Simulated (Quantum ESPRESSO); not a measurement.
**ZrSe2 (P-3m1): zone-centre phonons**

Aim: the zone-centre modes of ZrSe2 (P-3m1).

Method: DFT LDA, scalar-relativistic, plane waves, GBRV ultrasoft pseudopotentials, in Quantum ESPRESSO 7.5.

The database entry behind the starting cell differs from later determinations by our own check (c about 0.8 % long), so it need not match the best structure at ambient conditions.

## (1) The structure

Symmetry: P-3m1, No. 164, trigonal system. The conventional cell has a = 3.798 Å, b = 3.798 Å, c = 6.192 Å, α = 90.00°, β = 90.00°, γ = 120.00°. Zr has 6 Se at 2.68 Å nearest. Nearest to Se lie 3 Zr at 2.68 Å. Farther neighbours and most contacts between anions are not listed.

As a file:

```cif
data_structure
_symmetry_space_group_name_H-M 'P-3m1'
_symmetry_Int_Tables_number 164
_cell_length_a 3.7980
_cell_length_b 3.7980
_cell_length_c 6.1920
_cell_angle_alpha 90.000
_cell_angle_beta 90.000
_cell_angle_gamma 120.000
_cell_volume 77.35
loop_
_atom_site_label
_atom_site_type_symbol
_atom_site_symmetry_multiplicity
_atom_site_Wyckoff_symbol
_atom_site_fract_x
_atom_site_fract_y
_atom_site_fract_z
_atom_site_occupancy
Zr1 Zr 1 a 0.00000 0.00000 0.00000 1
Se1 Se 2 d 0.33333 0.66667 0.25000 1
```

## (2) A first look

A cheap run with smearing and empty bands tells whether the crystal has a gap, which decides between fixed occupations and smearing later on.

Contents of probe.in:

```
&CONTROL
  calculation = 'scf'
  prefix      = 'x'
  outdir      = './tmp'
  pseudo_dir  = './pseudo'
  tprnfor     = .true.
  tstress     = .true.
  verbosity   = 'high'
/
&SYSTEM
  ibrav       = 4
  celldm(1)   = 7.17717982
  celldm(3)   = 1.63033175
  nat         = 3
  ntyp        = 2
  ecutwfc     = 40.0
  ecutrho     = 240.0
  occupations = 'smearing'
  smearing    = 'gaussian'
  degauss     = 0.01
/
&ELECTRONS
  conv_thr         = 1.0d-07
  mixing_beta      = 0.7
  electron_maxstep = 100
/
ATOMIC_SPECIES
 Zr     91.2240  Zr.upf
 Se     78.9710  Se.upf
ATOMIC_POSITIONS crystal
 Zr     0.000000000   0.000000000   0.000000000
 Se     0.333333333   0.666666667   0.250000000
 Se     0.666666667   0.333333333   0.750000000
K_POINTS automatic
 6 6 4 0 0 0
```

On the command line:

```sh
$ OMP_NUM_THREADS=1 mpirun -n 16 pw.x -nk 16 -in probe.in > probe.out
```

What it wrote:

```text
[banners, grids, parts of the stress and lines that vanish by symmetry left out]
Program PWSCF v.7.5
     bravais-lattice index     =            4
     lattice parameter (alat)  =       7.1772  a.u.
[...]
kinetic-energy cutoff     =      40.0000  Ry
     charge density cutoff     =     240.0000  Ry
     scf convergence threshold =      1.0E-07
[...]
Exchange-correlation= SLA  PZ   NOGX NOGC
                           (   1   1   0   0   0   0   0)
[...]
12 Sym. Ops., with inversion, found
[...]
(     0          1          0      )
                  (     0          0          1      )
[...]
(  0.0000000  1.0000000  0.0000000 )
                  (  0.0000000  0.0000000  1.0000000 )
[...]
(    -1         -1          0      )
                  (     0          0         -1      )
[...]
(    -1          0          0      )
                  (     0          0          1      )
[...]
( -0.8660254 -0.5000000  0.0000000 )
                  (  0.0000000  0.0000000  1.0000000 )
[...]
number of k points=    24  Gaussian smearing, width (Ry)=  0.0100
[...]
End of self-consistent calculation
[...]
the Fermi energy is     7.1262 ev
!    total energy              =    -185.96416674 Ry
[...]
convergence has been achieved in   7 iterations
[...]
atom    1 type  1   force =     0.00000000    0.00000000    0.00000000
     atom    2 type  2   force =     0.00000000    0.00000000   -0.00307006
     atom    3 type  2   force =     0.00000000    0.00000000    0.00307006
[...]
Total force =     0.004342     Total SCF correction =     0.000199
[...]
total   stress  (Ry/bohr**3)                   (kbar)     P=      -30.91
[...]
XML data file, charge density, pseudopotentials, collected wavefunctions

   JOB DONE.
```

Wall time 2.9 s (16 MPI ranks of Arm Neoverse V1, shared host).

Numbers from this step:

* volume per atom: 25.78 Å³
* pressure: -3.091 GPa
* gap on the k-mesh: 0.2836 eV

A gap of 0.28 eV on this mesh is too small to trust, so smearing is kept; the start stands at -3.1 GPa.

## (3) Relaxing the cell and atoms

Frequencies change by per cents with a per cent of volume, so the structure is first brought to rest at this level of theory.

Contents of relax.in:

```
&CONTROL
  calculation   = 'vc-relax'
  prefix        = 'x'
  outdir        = './tmp'
  pseudo_dir    = './pseudo'
  tprnfor       = .true.
  tstress       = .true.
  forc_conv_thr = 2.0d-05
  etot_conv_thr = 1.0d-07
  nstep         = 40
/
&SYSTEM
  ibrav       = 4
  celldm(1)   = 7.17717982
  celldm(3)   = 1.63033175
  nat         = 3
  ntyp        = 2
  ecutwfc     = 40.0
  ecutrho     = 240.0
  occupations = 'smearing'
  smearing    = 'gaussian'
  degauss     = 0.002
/
&ELECTRONS
  conv_thr         = 1.0d-11
  mixing_beta      = 0.7
  electron_maxstep = 100
/
&IONS
/
&CELL
  press_conv_thr = 0.2
/
ATOMIC_SPECIES
 Zr     91.2240  Zr.upf
 Se     78.9710  Se.upf
ATOMIC_POSITIONS crystal
 Zr     0.000000000   0.000000000   0.000000000
 Se     0.333333333   0.666666667   0.250000000
 Se     0.666666667   0.333333333   0.750000000
K_POINTS automatic
 9 9 6 0 0 0
```

On the command line:

```sh
$ OMP_NUM_THREADS=1 mpirun -n 16 pw.x -nk 16 -in relax.in > relax.out
```

What it wrote:

```text
[banners, grids, parts of the stress and lines that vanish by symmetry left out]
[banner, memory and clock lines left out]
Program PWSCF v.7.5

[...]
kinetic-energy cutoff     =      40.0000  Ry
     charge density cutoff     =     240.0000  Ry
     scf convergence threshold =      1.0E-11
[...]
energy convergence thresh.=      1.0E-07
     force convergence thresh. =      2.0E-05
     press convergence thresh. =      2.0E-01
     Exchange-correlation= SLA  PZ   NOGX NOGC
                           (   1   1   0   0   0   0   0)
[...]
12 Sym. Ops., with inversion, found
[...]
number of k points=    62  Gaussian smearing, width (Ry)=  0.0020
[...]
End of self-consistent calculation
[...]
the Fermi energy is     7.1546 ev
!    total energy              =    -185.96546622 Ry
[...]
convergence has been achieved in  10 iterations
[...]
atom    1 type  1   force =     0.00000000    0.00000000    0.00000000
     atom    2 type  2   force =    -0.00000000   -0.00000000   -0.00265072
     atom    3 type  2   force =    -0.00000000   -0.00000000    0.00265072
     Total force =     0.003749     Total SCF correction =     0.000001
[...]
total   stress  (Ry/bohr**3)                   (kbar)     P=      -31.86
[...]
number of bfgs steps    =   0
[...]
CELL_PARAMETERS (alat=  7.17717982)
[...]
ATOMIC_POSITIONS (crystal)
Zr               0.0000000000        0.0000000000        0.0000000000
Se               0.3333333330        0.6666666670        0.2497734658
Se               0.6666666670        0.3333333330        0.7502265342
[...]
New effective cutoffs (rho, wfc):  242.46   40.52
[...]
End of self-consistent calculation
[...]
the Fermi energy is     7.3430 ev
!    total energy              =    -185.96705453 Ry
[...]
convergence has been achieved in   8 iterations
[...]
atom    1 type  1   force =     0.00000000   -0.00000000    0.00000000
     atom    2 type  2   force =     0.00000000    0.00000000    0.00421822
     atom    3 type  2   force =    -0.00000000   -0.00000000   -0.00421822
     Total force =     0.005965     Total SCF correction =     0.000003
[...]
total   stress  (Ry/bohr**3)                   (kbar)     P=      -18.65
[...]
number of bfgs steps    =   1
[...]
CELL_PARAMETERS (alat=  7.17717982)
[...]
ATOMIC_POSITIONS (crystal)
Zr               0.0000000000       -0.0000000000        0.0000000000
[...]
New effective cutoffs (rho, wfc):  246.49   41.32
[...]
End of self-consistent calculation
[...]
the Fermi energy is     7.6121 ev
!    total energy              =    -185.96819162 Ry
[...]
convergence has been achieved in   9 iterations
[...]
atom    1 type  1   force =     0.00000000    0.00000000    0.00000000
     atom    2 type  2   force =     0.00000000   -0.00000000    0.01160751
     atom    3 type  2   force =    -0.00000000   -0.00000000   -0.01160751
     Total force =     0.016415     Total SCF correction =     0.000001
[...]
total   stress  (Ry/bohr**3)                   (kbar)     P=       -1.37
[...]
number of bfgs steps    =   2
[...]
CELL_PARAMETERS (alat=  7.17717982)
[...]
ATOMIC_POSITIONS (crystal)
[...]
New effective cutoffs (rho, wfc):  248.97   41.74
[...]
Total force =     0.006289     Total SCF correction =     0.000001
[...]
total   stress  (Ry/bohr**3)                   (kbar)     P=       -6.06
[...]
number of bfgs steps    =   9
[...]
the Fermi energy is     8.3992 ev
!    total energy              =    -185.97025915 Ry
[...]
convergence has been achieved in   7 iterations
[...]
Total force =     0.003451     Total SCF correction =     0.000002
[...]
total   stress  (Ry/bohr**3)                   (kbar)     P=       -3.07
[...]
number of bfgs steps    =  10
[...]
the Fermi energy is     8.4041 ev
!    total energy              =    -185.97028462 Ry
[...]
convergence has been achieved in   7 iterations
[...]
Total force =     0.000305     Total SCF correction =     0.000000
[...]
total   stress  (Ry/bohr**3)                   (kbar)     P=       -0.37
[...]
number of bfgs steps    =  11
[...]
New effective cutoffs (rho, wfc):  259.28   43.34
[...]
the Fermi energy is     8.4027 ev
!    total energy              =    -185.97028505 Ry
[...]
convergence has been achieved in   7 iterations
[...]
atom    2 type  2   force =    -0.00000000   -0.00000000   -0.00000736
     atom    3 type  2   force =     0.00000000    0.00000000    0.00000736
     Total force =     0.000010     Total SCF correction =     0.000000
[...]
total   stress  (Ry/bohr**3)                   (kbar)     P=       -0.06
[...]
number of bfgs steps    =  12
[...]
CELL_PARAMETERS (alat=  7.17717982)
[...]
ATOMIC_POSITIONS (crystal)
[...]
New effective cutoffs (rho, wfc):  259.26   43.34
[...]
End of self-consistent calculation
[...]
the Fermi energy is     8.4033 ev
!    total energy              =    -185.97028507 Ry
[...]
convergence has been achieved in   6 iterations
[...]
atom    1 type  1   force =    -0.00000000    0.00000000   -0.00000000
     atom    2 type  2   force =     0.00000000    0.00000000    0.00000300
     atom    3 type  2   force =    -0.00000000   -0.00000000   -0.00000300
     Total force =     0.000004     Total SCF correction =     0.000001
[...]
total   stress  (Ry/bohr**3)                   (kbar)     P=       -0.00
[...]
bfgs converged in  14 scf cycles and  13 bfgs steps
[...]
End of BFGS Geometry Optimization
     Final enthalpy           =    -185.9702850687 Ry
     File ./tmp/x.bfgs deleted, as requested
[...]
CELL_PARAMETERS (alat=  7.17717982)
[...]
ATOMIC_POSITIONS (crystal)
[...]
Se               0.3333333330        0.6666666670        0.2663906611
Se               0.6666666670        0.3333333330        0.7336093389
[...]
Final scf calculation at the relaxed structure.
[...]
kinetic-energy cutoff     =      40.0000  Ry
     charge density cutoff     =     240.0000  Ry
     scf convergence threshold =      1.0E-13
[...]
press convergence thresh. =      2.0E-01
     Exchange-correlation= SLA  PZ   NOGX NOGC
                           (   1   1   0   0   0   0   0)
[...]
12 Sym. Ops., with inversion, found
[...]
number of k points=    62  Gaussian smearing, width (Ry)=  0.0020
[...]
End of self-consistent calculation
[...]
the Fermi energy is     8.4035 ev
!    total energy              =    -185.97018486 Ry
[...]
convergence has been achieved in  12 iterations
[...]
atom    1 type  1   force =     0.00000000   -0.00000000    0.00000000
     atom    2 type  2   force =     0.00000000    0.00000000    0.00002544
     atom    3 type  2   force =     0.00000000    0.00000000   -0.00002544
     Total force =     0.000036     Total SCF correction =     0.000000
[...]
total   stress  (Ry/bohr**3)                   (kbar)     P=       -0.17
[...]
XML data file, charge density, pseudopotentials, collected wavefunctions
```

The job ended after 53 s (16 MPI ranks; 14 min of CPU time).

Relaxation path:

```tsv
step	energy less that of the first step (eV)	largest force (eV/Å)	volume (Å³)
1	0.0000	0.0682	77.35
2	-0.0216	0.1085	76.10
3	-0.0371	0.2984	74.37
4	-0.0429	0.3090	73.59
5	-0.0500	0.2218	72.75
6	-0.0538	0.0942	72.33
7	-0.0554	0.0229	72.16
8	-0.0578	0.0508	71.84
9	-0.0609	0.0995	71.33
10	-0.0640	0.1143	70.56
11	-0.0652	0.0627	70.30
12	-0.0656	0.0055	70.29
13	-0.0656	0.0002	70.29
14	-0.0656	0.0001	70.28
15	-0.0642	0.0007	70.28
```

```tsv
conventional cell, symmetrised	before	after	change
a (Å)	3.798	3.695	-2.7 %
b (Å)	3.798	3.695	-2.7 %
c (Å)	6.192	5.945	-4.0 %
volume (Å³/atom)	25.78	23.43	-9.1 %
```

The atoms that moved most (Å, as changes of fractional coordinates times the final cell):

```tsv
atom	dx	dy	dz	length
Se2	0.000	0.000	0.097	0.097
Se3	0.000	0.000	-0.097	0.097
```

The relaxed structure:

```
CELL_PARAMETERS angstrom
3.69475 0.00000 0.00000
-1.84737 3.19974 0.00000
0.00000 0.00000 5.94508
ATOMIC_POSITIONS crystal
Zr 0.00000 0.00000 0.00000
Se 0.33333 0.66667 0.26639
Se 0.66667 0.33333 0.73361
```

The last row of the table of steps is pw.x's closing run on a basis chosen anew for the final cell, so its energy can jump.

This step gave:

* volume per atom: 23.43 Å³
* pressure: -0.01667 GPa
* gap on the k-mesh: 0 eV

The volume changes by -9.1 % from the cell with which this run began.

## (4) Self-consistent run for the response

Perturbation theory inherits every error of the wavefunctions, so the threshold is set near the limit of the arithmetic. Smearing stays on, as the first look found no gap above 0.3 eV.

Contents of scf.in:

```
&CONTROL
  calculation = 'scf'
  prefix      = 'x'
  outdir      = './tmp'
  pseudo_dir  = './pseudo'
  tprnfor     = .true.
  tstress     = .true.
/
&SYSTEM
  ibrav       = 4
  celldm(1)   = 6.98206007
  celldm(3)   = 1.60906253
  nat         = 3
  ntyp        = 2
  ecutwfc     = 40.0
  ecutrho     = 240.0
  occupations = 'smearing'
  smearing    = 'gaussian'
  degauss     = 0.002
/
&ELECTRONS
  conv_thr         = 1.0d-12
  mixing_beta      = 0.7
  electron_maxstep = 100
/
ATOMIC_SPECIES
 Zr     91.2240  Zr.upf
 Se     78.9710  Se.upf
ATOMIC_POSITIONS crystal
 Zr     0.000000000   0.000000000   0.000000000
 Se     0.333333333   0.666666667   0.266390661
 Se     0.666666667   0.333333333   0.733609339
K_POINTS automatic
 9 9 6 0 0 0
```

On the command line:

```sh
$ OMP_NUM_THREADS=1 mpirun -n 16 pw.x -nk 16 -in scf.in > scf.out
```

What it wrote:

```text
[banners, grids, parts of the stress and lines that vanish by symmetry left out]
[banner, memory and clock lines left out]
Program PWSCF v.7.5

[...]
kinetic-energy cutoff     =      40.0000  Ry
     charge density cutoff     =     240.0000  Ry
     scf convergence threshold =      1.0E-12
[...]
Exchange-correlation= SLA  PZ   NOGX NOGC
                           (   1   1   0   0   0   0   0)
[...]
12 Sym. Ops., with inversion, found
[...]
number of k points=    62  Gaussian smearing, width (Ry)=  0.0020
[...]
End of self-consistent calculation
[...]
the Fermi energy is     8.4035 ev
!    total energy              =    -185.97018486 Ry
[...]
convergence has been achieved in  11 iterations
[...]
atom    1 type  1   force =     0.00000000   -0.00000000    0.00000000
     atom    2 type  2   force =     0.00000000    0.00000000    0.00002557
     atom    3 type  2   force =     0.00000000    0.00000000   -0.00002557
     Total force =     0.000036     Total SCF correction =     0.000000
[...]
total   stress  (Ry/bohr**3)                   (kbar)     P=       -0.17
[...]
XML data file, charge density, pseudopotentials, collected wavefunctions
```

The job ended after 6.6 s (16 MPI ranks).

The cell stands at -0.017 GPa, close enough for phonons.

(Part 1 of 2 ends here.)

[Host names and launcher messages were left out of these logs when they were recorded.]

[Logs are printed without paths, hosts, clocks, repeated set-up lines and the standing remarks that a program may print on its own settings, such as how far it seeks lower states.]

[Hosts, paths, dates, database ids (printed as entryN), source tags and the programs' standing remarks are cut or masked in the printed files.]
